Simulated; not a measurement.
# Rb2Te: the band gap under zero-point and thermal motion, part 2 of 4

Wanted: the zero-point renormalisation and temperature dependence of the gap of Rb2Te. The cell was relaxed beforehand at this level; its volume lies 10.1 % under that of the starting entry.

DFT LDA, scalar-relativistic, plane waves, PAW.

So far, gap on the ground-state mesh (eV): step 2 (tighter thresholds) 1.81; step 3 (curvature at the band edges) 1.81. The relaxed cell has a = 8.264 Å (conventional setting).

**4. Linear response at Γ**

Polar scattering is set by the two dielectric constants and the longitudinal optical modes, which linear response at the zone centre gives.

Input file input.yaml:

```yaml
crystal:
  lattice:
    - [0.0, 4.1321096067, 4.1321096067]
    - [4.1321096067, 0.0, 4.1321096067]
    - [4.1321096067, 4.1321096067, 0.0]
  atoms:
    - { symbol: Rb, position: [0.25, 0.25, 0.25] }
    - { symbol: Rb, position: [0.75, 0.75, 0.75] }
    - { symbol: Te, position: [0.0, 0.0, 0.0] }
kpoints:
  mp_grid: { grid: [6, 6, 6] }
hamiltonian:
  xc: lda
scf:
  occupations: { method: fixed }
output:
  eigenvalues: true
phonons:
  method: dfpt
  dielectric: true
  rigid_motions: translations
```

On the command line:

```sh
dft run input.yaml --threads 16 --pin off --max-ram 61440MiB --backend cuda --events-out ev --progress --plain --runs-dir out --max-vram 78GiB
```

Numbers of over 12 decimals in the logs are rounded to 6 here.

Output:

```text
[...]
GPU FFT provider: cuFFT
GPU libraries: cuBLAS 13.8.1, cuFFT 12.4.0, cuSOLVER 12.3.2
[...]
Crystal: 3 atoms, lattice volume = 141.106 Å³
Basis set: ecut = 420 eV, 2733 PW (Γ), exchange–correlation on 80×80×80 points (8 copies of the dense FFT grid, shifted against one another)
Bands: 21, of which v1, the nominal top of the filled ones, is band 17 counted from 1 (16 counted from 0)
Symmetry: 48 space group operations
k-points: 46 of 216 (irreducible under 4 space group operations, time reversal used)
[...]
GPU buffer pool allocated for 64000 grid points (all kernels)
[...]
SCF iter   1: F=—  HF=-13171.770755 eV  |F-HF|=—  |Δ(HF+E_count)|=         —  Δρ=3.91e-3  dr2=1.12e-2  ethr=1.77e-3  ⟨swp⟩=5.0  Hψ=4010  notcnv=0  defer=62
[...]
SCF iter   8: F=-13171.767103 eV  HF=-13171.767103 eV  |F-HF|=4.91e-11  |Δ(HF+E_count)|=   1.13e-8  Δρ=2.09e-7  dr2=8.55e-11  ethr=1.00e-12  ⟨swp⟩=10.9  Hψ=8466  notcnv=0
SCF 1 converged in 8 iterations: F = -13171.767103 eV  dr2 = 8.55e-11
[...]
NSCF: frozen V_eff on 1 k-points
[...]
DFPT response loops at Γ: preconditioner auto → none (the input reference at scf.mixing.eps_inf says where Resta's filter doesn't serve); β = 0.50; Broyden in place of MSR1
── the response to a field inside a basis, on 6×6×6 k-points: an SCF that follows is theirs, and a resumed run solves both again ──
[...]
GPU FFT provider: cuFFT
GPU libraries: cuBLAS 13.8.1, cuFFT 12.4.0, cuSOLVER 12.3.2
[...]
Bands: 18, of which v1, the nominal top of the filled ones, is band 17 counted from 1 (16 counted from 0)
k-points: 28 of 216 (irreducible under 12 space group operations)
[...]
GPU buffer pool allocated for 64000 grid points (all kernels)
GPU transforms: band sums: pruned to the plane-wave sphere, on 40×40×40
Eigensolver: Dense (28 Hₖ)
SCF iter   1: F=—  HF=-13171.764043 eV  |F-HF|=—  |Δ(HF+E_count)|=         —  Δρ=5.80e-5  dr2=8.54e-7  ethr=1.00e-1
[...]
SCF iter   3: F=-13171.764043 eV  HF=-13171.764043 eV  |F-HF|=4.57e-9  |Δ(HF+E_count)|=   2.62e-9  Δρ=4.73e-6  dr2=1.58e-8  ethr=7.90e-10
SCF 1 converged in 3 iterations: F = -13171.764043 eV  dr2 = 1.58e-8
[...]
SCF converged after 8 iterations
Free energy (F): -13171.767103 eV
[...]
Internal energy: -13171.767103 eV  (E = F + TS)
E sigma→0 (E₀):  -13171.767103 eV
Fermi energy:    3.229966 eV
[...]
--- Band table (eV; the first three rows and the last of 46) ---
  k-point 0: bands = [... 13 lower, -5.5185, 2.9114, 2.9114, 2.9114, 5.0369, 7.4449, 7.4449, 9.7225]
  k-point 1: bands = [... 13 lower, -5.4253, 2.7334, 2.9565, 2.9565, 5.5937, 7.5073, 7.5073, 9.0397]
  k-point 2: bands = [... 13 lower, -5.2661, 2.5643, 3.0493, 3.0493, 6.5316, 7.7040, 7.7040, 8.0566]
  k-point 45: bands = [... 13 lower, -5.1540, 2.6881, 2.8175, 3.1820, 6.3571, 7.6947, 7.9519, 8.3409]
--- Phonons (Γ-DFPT): 2 representative perturbations + reference, on 46 of 216 k-points (Σ response iterations 14) ---
  k mesh reduced under 4 symmetry operations, with k and −k counted as one. Each operation leaves every solved perturbation unchanged. A smaller set is not considered because the run solves the response to a homogeneous field
  ASR residual: 3.401e-4 → 0.000e0 eV/Å²; symmetrization residual: 4.098e-5 eV/Å²
  ASR residual per site (eV/Å²): 3.40e-4 3.40e-4 4.31e-6
  Γ frequencies (cm⁻¹): 0.00 0.00 0.00 75.92 75.92 75.92 90.81 90.81 90.81
  ε∞ (high-frequency dielectric tensor):
        3.626377    -0.000000    -0.000000
       -0.000000     3.626377    -0.000000
       -0.000000    -0.000000     3.626377
  ε⁰ (static dielectric tensor: ions relaxed, cell fixed):
        5.684170     0.000000    -0.000000
        0.000000     5.684170    -0.000000
       -0.000000    -0.000000     5.684170
  ε⁰ − ε∞ (ionic part):
        2.057793     0.000000    -0.000000
        0.000000     2.057793    -0.000000
       -0.000000    -0.000000     2.057793
  softest optical mode at Γ: 75.92 cm⁻¹; the repairs (sum rule, projections) moved no ω² at Γ by more than (1.50 cm⁻¹)²
  Born effective charges Z* (e; rows j = field, columns β = displacement):
    site 0:
         0.94279    0.00000   -0.00000
         0.00000    0.94279    0.00000
        -0.00000   -0.00000    0.94279
    site 1:
         0.94279   -0.00000   -0.00000
        -0.00000    0.94279   -0.00000
         0.00000    0.00000    0.94279
    site 2:
        -1.88557   -0.00000    0.00000
         0.00000   -1.88557   -0.00000
        -0.00000   -0.00000   -1.88557
  Z* charge neutrality: 8.893e-4 e pre-enforcement
  solved inside a basis spanned on kpoints, on 6×6×6 k-points, its susceptibility summed on 10×10×10: ε∞ is read to err by 8.5e-3, Z* by 1.7e-2 e (field_mesh: kpoints solves on kpoints); Z* is corrected for what the basis lacks
  optical modes at Γ without the LO–TO term, one row a degenerate level:
      ω (cm⁻¹)  modes    IR ((D/Å)²/amu)
         75.92      3             0.0000
         90.81      3             3.3681
  optical modes at Γ + LO–TO along q̂ = [1.0000, 0.0000, 0.0000]:
      ω (cm⁻¹)  modes    IR ((D/Å)²/amu)
         75.92      3             0.0000
         90.81      2             2.2454
        113.69      1             1.1227
  optical modes at Γ + LO–TO along q̂ = [0.0000, 1.0000, 0.0000]:
      ω (cm⁻¹)  modes    IR ((D/Å)²/amu)
         75.92      3             0.0000
         90.81      2             2.2454
        113.69      1             1.1227
  optical modes at Γ + LO–TO along q̂ = [0.0000, 0.0000, 1.0000]:
      ω (cm⁻¹)  modes    IR ((D/Å)²/amu)
         75.92      3             0.0000
         90.81      2             2.2454
        113.69      1             1.1227
```

Run time: 6.8 s. Hardware: 1 × NVIDIA GB200 with 16 threads of Arm Neoverse V2, shared host; peak memory 1.8 GiB.

Reading the cycles: dr2 is the Hartree energy of the density residual (eV), the measure of convergence; HF is the Harris–Foulkes estimate of the energy, which meets the free energy F at convergence.

This step gave:

- point group: m-3m

ε∞:

```
3.63 0.00 0.00
0.00 3.63 0.00
0.00 0.00 3.63
```

ε₀ (ions relaxed, fixed cell):

```
5.68 0.00 0.00
0.00 5.68 0.00
0.00 0.00 5.68
```

Born charge (rows field, columns displacement) (e), principal values of the symmetric part by kind of site:

| atom | atoms with these values | low | middle | high | mean |
| --- | --- | --- | --- | --- | --- |
| Rb1 | 2 | 0.94 | 0.94 | 0.94 | 0.94 |
| Te3 | 1 | -1.89 | -1.89 | -1.89 | -1.89 |

In full for Rb1:

```
0.94 0.00 0.00
0.00 0.94 0.00
0.00 0.00 0.94
```

Transverse modes. Lines of the infrared spectrum (strongest = 100):

| position (cm⁻¹) | label | IR intensity ((D/A)^2/amu), degenerate modes summed, relative |
| --- | --- | --- |
| 76 | T2g | 0.0 |
| 91 | T1u | 100 |

No LO-TO term; unit eigenvectors of the mass-weighted matrix. Modes at Γ, with each element's share of the kinetic energy:

| mode | frequency (cm⁻¹) | symmetry | Rb % | Te % |
| --- | --- | --- | --- | --- |
| 1 | 0.0 | T1u | 57 | 43 |
| 2 | 0.0 | T1u | 57 | 43 |
| 3 | 0.0 | T1u | 57 | 43 |
| 4 | 75.9 | T2g | 100 | 0 |
| 5 | 75.9 | T2g | 100 | 0 |
| 6 | 75.9 | T2g | 100 | 0 |
| 7 | 90.8 | T1u | 43 | 57 |
| 8 | 90.8 | T1u | 43 | 57 |
| 9 | 90.8 | T1u | 43 | 57 |

Displacements in mode 4 (75.9 cm⁻¹), the largest set to 1:
```
Rb1  0.00 -0.06 -1.00
Rb2  0.00  0.06  1.00
Te3  0.00  0.00  0.00
```

Displacements in mode 9 (90.8 cm⁻¹), the largest set to 1:
```
Rb1 -0.75  0.00  0.00
Rb2 -0.75  0.00  0.00
Te3  1.00  0.00  0.00
```

The ions raise the dielectric constant from 3.63 to 5.68, as means over the axes. At Γ itself the modes leave out the LO-TO term; with it the longitudinal polar modes lie above their transverse partners.

**5. Phonons, q mesh 2×2×2**

input.yaml, the sections that differ from step 4:

```yaml
phonons:
  method: dfpt
  qmesh: [2, 2, 2]
  temperatures: { t_max: 1000, t_step: 50 }
  qpath:
    path:
      - [[0.0, 0.0, 0.0], [0.5, 0.0, 0.5], [0.5, 0.25, 0.75], [0.375, 0.375, 0.75], [0.0, 0.0, 0.0], [0.5, 0.5, 0.5], [0.625, 0.25, 0.625], [0.5, 0.25, 0.75], [0.5, 0.5, 0.5], [0.375, 0.375, 0.75]]
      - [[0.625, 0.25, 0.625], [0.5, 0.0, 0.5]]
    npoints: 10
# crystal, kpoints, hamiltonian, scf, output: as in step 4
```

Output:

```text
Warning: phonons: the dynamical matrix that this run interpolates holds no multipole term above the dipole-dipole one, and a site of this crystal is no centre of inversion, so its interpolated transverse optical and acoustic branches and sound speeds can stay off near Gamma, and the density of states and the thermodynamics with them. What a run solves at a wave vector of phonons.qpoints, Gamma apart, where the deck admits one, is free of this, and under fd what a larger phonons.supercell samples
[...]
Crystal: 3 atoms, lattice volume = 141.106 Å³
Basis set: ecut = 420 eV, 2733 PW (Γ), exchange–correlation on 80×80×80 points (8 copies of the dense FFT grid, shifted against one another)
Bands: 21, of which v1, the nominal top of the filled ones, is band 17 counted from 1 (16 counted from 0)
Symmetry: 48 space group operations
k-points: 16 of 216
[...]
SCF iter   1: F=—  HF=-13171.770765 eV  |F-HF|=—  |Δ(HF+E_count)|=         —  Δρ=3.91e-3  dr2=1.12e-2  ethr=1.77e-3  ⟨swp⟩=5.0  Hψ=1394  notcnv=0  defer=20
[...]
SCF iter   2: F=—  HF=-13171.767512 eV  |F-HF|=—  |Δ(HF+E_count)|=   3.25e-3  Δρ=1.97e-3  dr2=3.04e-3  ethr=3.29e-5  ⟨swp⟩=2.2  Hψ=637  notcnv=0  defer=28
[...]
SCF iter   9: F=-13171.767103 eV  HF=-13171.767103 eV  |F-HF|=1.82e-12  |Δ(HF+E_count)|=  7.82e-11  Δρ=7.27e-8  dr2=5.12e-12  ethr=1.00e-12  ⟨swp⟩=11.1  Hψ=2576  notcnv=0
SCF 1 converged in 9 iterations: F = -13171.767103 eV  dr2 = 5.12e-12
[...]
k-points: 30 of 216 (irreducible under 8 space group operations, time reversal used)
[...]
SCF iter   3: F=-13171.767103 eV  HF=-13171.767103 eV  |F-HF|=6.91e-11  |Δ(HF+E_count)|=  6.00e-11  Δρ=1.71e-7  dr2=7.96e-11  ethr=1.00e-12  ⟨swp⟩=7.0  Hψ=3178  notcnv=0
SCF 2 converged in 3 iterations: F = -13171.767103 eV  dr2 = 7.96e-11
[...]
Bands: 18, of which v1, the nominal top of the filled ones, is band 17 counted from 1 (16 counted from 0)
[...]
Eigensolver: Dense (28 Hₖ)
SCF iter   1: F=—  HF=-13171.764073 eV  |F-HF|=—  |Δ(HF+E_count)|=         —  Δρ=5.74e-5  dr2=8.35e-7  ethr=1.00e-1
[...]
SCF iter   2: F=—  HF=-13171.764073 eV  |F-HF|=—  |Δ(HF+E_count)|=   4.35e-7  Δρ=2.88e-5  dr2=2.65e-7  ethr=2.46e-9
SCF iter   3: F=-13171.764073 eV  HF=-13171.764073 eV  |F-HF|=4.57e-9  |Δ(HF+E_count)|=   3.32e-9  Δρ=4.67e-6  dr2=1.56e-8  ethr=7.79e-10
SCF 1 converged in 3 iterations: F = -13171.764073 eV  dr2 = 1.56e-8
[...]
DFPT response loops at q = (0, 0, 0) (fractional): preconditioner auto → none (the input reference at scf.mixing.eps_inf says where Resta's filter doesn't serve); β = 0.50; Anderson in place of MSR1
[...]
SCF converged after 9 iterations
Free energy (F): -13171.767103 eV
[...]
Internal energy: -13171.767103 eV  (E = F + TS)
E sigma→0 (E₀):  -13171.767103 eV
Fermi energy:    3.229961 eV
[...]
--- Band table (eV; the first three rows and the last of 16) ---
  k-point 0: bands = [... 13 lower, -5.5185, 2.9114, 2.9114, 2.9114, 5.0369, 7.4449, 7.4449, 9.7225]
  k-point 1: bands = [... 13 lower, -5.4253, 2.7334, 2.9565, 2.9565, 5.5937, 7.5073, 7.5073, 9.0397]
  k-point 2: bands = [... 13 lower, -5.2661, 2.5643, 3.0493, 3.0493, 6.5316, 7.7040, 7.7040, 8.0566]
  k-point 15: bands = [... 13 lower, -5.1408, 2.5101, 2.9744, 3.2227, 6.1509, 7.4431, 8.1975, 8.8244]
--- Phonons (Γ-DFPT): 2 representative perturbations + reference (Σ response iterations 11) ---
  ASR residual: 1.594e-4 → 0.000e0 eV/Å²; symmetrization residual: 2.368e-9 eV/Å²
  ASR residual per site (eV/Å²): 3.74e-5 3.74e-5 1.59e-4
  Γ frequencies (cm⁻¹): 0.00 0.00 0.00 75.92 75.92 75.92 90.81 90.81 90.81
  Unit cell's response to a homogeneous field: 3 representative field directions (Σ response iterations 12)
  ε∞ (high-frequency dielectric tensor):
        3.626374    -0.000000     0.000000
       -0.000000     3.626374     0.000000
        0.000000     0.000000     3.626374
  ε⁰ (static dielectric tensor): not given — the deck does not say what the cell's rigid motions are, and on a molecule in a box or a wire the rigid rotations would enter the sum over the modes at Γ. For a crystal or a slab, whose only rigid motions are the translations, set phonons.rigid_motions: translations.
  Born effective charges Z* (e; rows j = field, columns β = displacement):
    site 0:
         0.94279    0.00000    0.00000
        -0.00000    0.94279   -0.00000
         0.00000   -0.00000    0.94279
    site 1:
         0.94279    0.00000   -0.00000
        -0.00000    0.94279   -0.00000
        -0.00000    0.00000    0.94279
    site 2:
        -1.88557   -0.00000    0.00000
         0.00000   -1.88557    0.00000
         0.00000    0.00000   -1.88557
  Z* charge neutrality: 8.902e-4 e pre-enforcement
  solved inside a basis spanned on the 6×6×6 k-mesh, on 6×6×6 k-points, its susceptibility summed on 10×10×10: ε∞ is read to err by 8.5e-3, Z* by 1.7e-2 e; Z* is corrected for what the basis lacks
  optical modes at Γ without the LO–TO term, one row a degenerate level:
      ω (cm⁻¹)  modes    IR ((D/Å)²/amu)
         75.92      3             0.0000
         90.81      3             3.3681
  optical modes at Γ + LO–TO along q̂ = [1.0000, 0.0000, 0.0000]:
      ω (cm⁻¹)  modes    IR ((D/Å)²/amu)
         75.92      3             0.0000
         90.81      2             2.2454
        113.69      1             1.1227
  optical modes at Γ + LO–TO along q̂ = [0.0000, 1.0000, 0.0000]:
      ω (cm⁻¹)  modes    IR ((D/Å)²/amu)
         75.92      3             0.0000
         90.81      2             2.2454
        113.69      1             1.1227
  optical modes at Γ + LO–TO along q̂ = [0.0000, 0.0000, 1.0000]:
      ω (cm⁻¹)  modes    IR ((D/Å)²/amu)
         75.92      3             0.0000
         90.81      2             2.2454
        113.69      1             1.1227
--- Phonons (arbitrary-q DFPT): 3 irreducible q on the 2×2×2 mesh ---
  q = [0.0000, 0.0000, 0.0000] (star 1, of the zone-centre solve; hermiticity 2.14e-9, symmetrization 1.56e-11): -0.00 -0.00 0.00 75.92 75.92 75.92 90.81 90.81 90.81
  q = [0.0000, 0.0000, -0.5000] (star 4, 2 solved perturbations in 128 linear systems a pass and spin channel, the states on 32 of 216 k-point pairs; hermiticity 3.29e-10, symmetrization 5.27e-11): 31.26 31.26 69.80 69.80 72.01 80.35 83.63 91.20 91.20
[...]
sum rule: each row above includes the acoustic sum rule's correction from the zone centre's row sums; it moved no ω² by more than (0.58 cm⁻¹)²
  mesh force constants: q→R imaginary residual 2.30e-17; ASR residual 1.594e-4 → 0.000e0 eV/Å²; symmetrization residual 1.998e-15 eV/Å²
  interpolated dispersion: 103 rows × 9 modes
  density of states and harmonic sums: on the 14×14×14 q-mesh, interpolated from the force constants of a 2×2×2 supercell (with the dipole–dipole term)
  largest difference from the sums on the solved wave vectors: F 1.04e-1 eV, S 1.37e-4 and C_V 3.22e-5 eV/K
  zero-point energy: 0.038404 eV/cell   skipped modes (ω ≤ 0): 3   left out of the sums: 1.21e-4 of the cell's modes: C_V's classical limit lies that fraction below 3 k_B per atom; for a crystal, a wire or a layer, F and S can be off by more, and a phonons.interpolated_qmesh denser along its periods is the remedy for the sampling
```

The job ended after 7.5 s (1 × NVIDIA GB200 with 16 threads; peak memory 1.7 GiB; 27 s of CPU time).

Numbers from this step:

| Item | Value |
| --- | --- |
| ε static absent | rigid_motions_undeclared |
| lowest frequency on the path | 0 cm⁻¹ |
| zero point energy | 0.03840 eV/cell |
| unstable on mesh | no |
| share of imaginary modes | 0 |
| highest frequency on the path or at a solved wavevector | 113.1 cm⁻¹ |
| mean frequency | 68.8 cm⁻¹ |
| Debye temperature (second moment) | 134 K, from the second moment of the spectrum |
| logarithmic mean frequency | 64.4 cm⁻¹ |

LO-TO term included. Phonon branches along the path, in cm⁻¹:

| point | branch 1 | branch 2 | branch 3 | branch 4 | branch 5 | branch 6 | branch 7 | branch 8 | branch 9 |
| --- | --- | --- | --- | --- | --- | --- | --- | --- | --- |
| Γ | 0 | 0 | 0 | 76 | 76 | 76 | 91 | 91 | 114 |
| halfway | 28 | 28 | 52 | 66 | 70 | 70 | 93 | 93 | 108 |
| X | 48 | 48 | 53 | 57 | 57 | 83 | 93 | 95 | 95 |
| halfway | 50 | 50 | 53 | 57 | 58 | 83 | 90 | 92 | 96 |
| W | 53 | 54 | 56 | 56 | 57 | 87 | 87 | 87 | 97 |
| halfway | 48 | 54 | 56 | 58 | 59 | 84 | 86 | 91 | 96 |
| K | 44 | 53 | 56 | 60 | 60 | 84 | 86 | 94 | 94 |
| halfway | 28 | 30 | 52 | 66 | 70 | 78 | 90 | 92 | 103 |
| Γ | 0 | 0 | 0 | 76 | 76 | 76 | 91 | 91 | 114 |
| halfway | 22 | 22 | 46 | 72 | 72 | 74 | 91 | 91 | 105 |
| L | 31 | 31 | 70 | 70 | 72 | 80 | 84 | 91 | 91 |
| halfway | 37 | 42 | 61 | 66 | 71 | 80 | 85 | 93 | 93 |
| U | 44 | 53 | 56 | 60 | 60 | 84 | 86 | 94 | 94 |
| halfway | 48 | 54 | 56 | 58 | 59 | 84 | 86 | 91 | 96 |
| W | 53 | 54 | 56 | 56 | 57 | 87 | 87 | 87 | 97 |
| halfway | 39 | 44 | 59 | 65 | 70 | 80 | 86 | 92 | 94 |
| L | 31 | 31 | 70 | 70 | 72 | 80 | 84 | 91 | 91 |
| halfway | 37 | 42 | 61 | 66 | 71 | 80 | 85 | 93 | 93 |
| K | 44 | 53 | 56 | 60 | 60 | 84 | 86 | 94 | 94 |
| jump to U | 44 | 53 | 56 | 60 | 60 | 84 | 86 | 94 | 94 |
| halfway | 47 | 51 | 53 | 57 | 58 | 83 | 90 | 94 | 95 |
| X | 48 | 48 | 53 | 57 | 57 | 83 | 93 | 95 | 95 |

The phonon branches as a text plot (rows in cm⁻¹):

```
    111 |****                  ******
    107 |    **               *      **
    102 |      *             *
     97 |       * *******  **          *        *****          *
     92 |************  **************************  **************
     88 |           ****** **            *  **********     ****
     83 |        ****  ****               ** ***** ** ***** *****
     78 |       *          *********     ****        *******
     73 |****                 **** **********         ******
     69 |   ****            ***        ***** *       ****** *
     64 |    ***          ****             ****     ****  ****
     59 |     ***************          *    ** *** ***     ******
     54 |       **********                    *******        ****
     50 |    *   ****  *  *  *               **  * **       *  **
     45 |       *       **    *       *        **   **       ***
     40 |   *             **                ***      *    ***
     36 |      *           **  *     *     **         ** ***
     31 |  *  *             **          ***            ***
     26 |    *               **     *  *
     21 | * *                 * *     *
     17 |  *                   *    **
     12 |**                     **
      7 |*                       * *
      2 |                         *
         Γ       X    W  K        Γ      L     U  W     L   K|U X
```

Tetrahedra on 14 14 14, mean over bins of 1 cm⁻¹. The phonon density of states by wavenumber; read off at these points:

| wavenumber (cm⁻¹) | phonon density of states (1/cm⁻¹/cell) |
| --- | --- |
| 0.5 | 1.0e-5 |
| 3.5 | 2.9e-4 |
| 6.5 | 0.00101 |
| 9.5 | 0.00325 |
| 12.5 | 0.00558 |
| 15.5 | 0.00948 |
| 18.5 | 0.0141 |
| 21.5 | 0.0200 |
| 24.5 | 0.0283 |
| 27.5 | 0.0397 |
| 31.5 | 0.0749 |
| 34.5 | 0.0814 |
| 37.5 | 0.0835 |
| 40.5 | 0.0841 |
| 43.5 | 0.083 |
| 46.5 | 0.0812 |
| 49.5 | 0.0552 |
| 52.5 | 0.0467 |
| 55.5 | 0.0990 |
| 58.5 | 0.155 |
| 61.5 | 0.154 |
| 63.5 | 0.221 |
| 64.5 | 0.202 |
| 67.5 | 0.171 |
| 70.5 | 0.130 |
| 73.5 | 0.0898 |
| 75.5 | 0.155 |
| 76.5 | 0.0990 |
| 79.5 | 0.0976 |
| 82.5 | 0.0589 |
| 86.5 | 0.121 |
| 89.5 | 0.115 |
| 92.5 | 0.495 |
| 95.5 | 0.198 |
| 98.5 | 0.0426 |
| 101.5 | 0.0311 |
| 104.5 | 0.0244 |
| 107.5 | 0.0187 |
| 110.5 | 0.0125 |
| 113.5 | 3.0e-4 |

The highest branch reaches 114 cm⁻¹ on this path, at Γ. No branch goes imaginary on this path.

(Part 2 of 4 ends here.)

[Launcher and loader lines and one remark on files are left out of these logs.]

[Logs are printed without paths, hosts, clocks, repeated set-up lines and the standing remarks that a program may print on its own settings, such as how far it seeks lower states.]

[Hosts, paths, dates, database ids (printed as entryN), source tags and the programs' standing remarks are cut or masked in the printed files.]
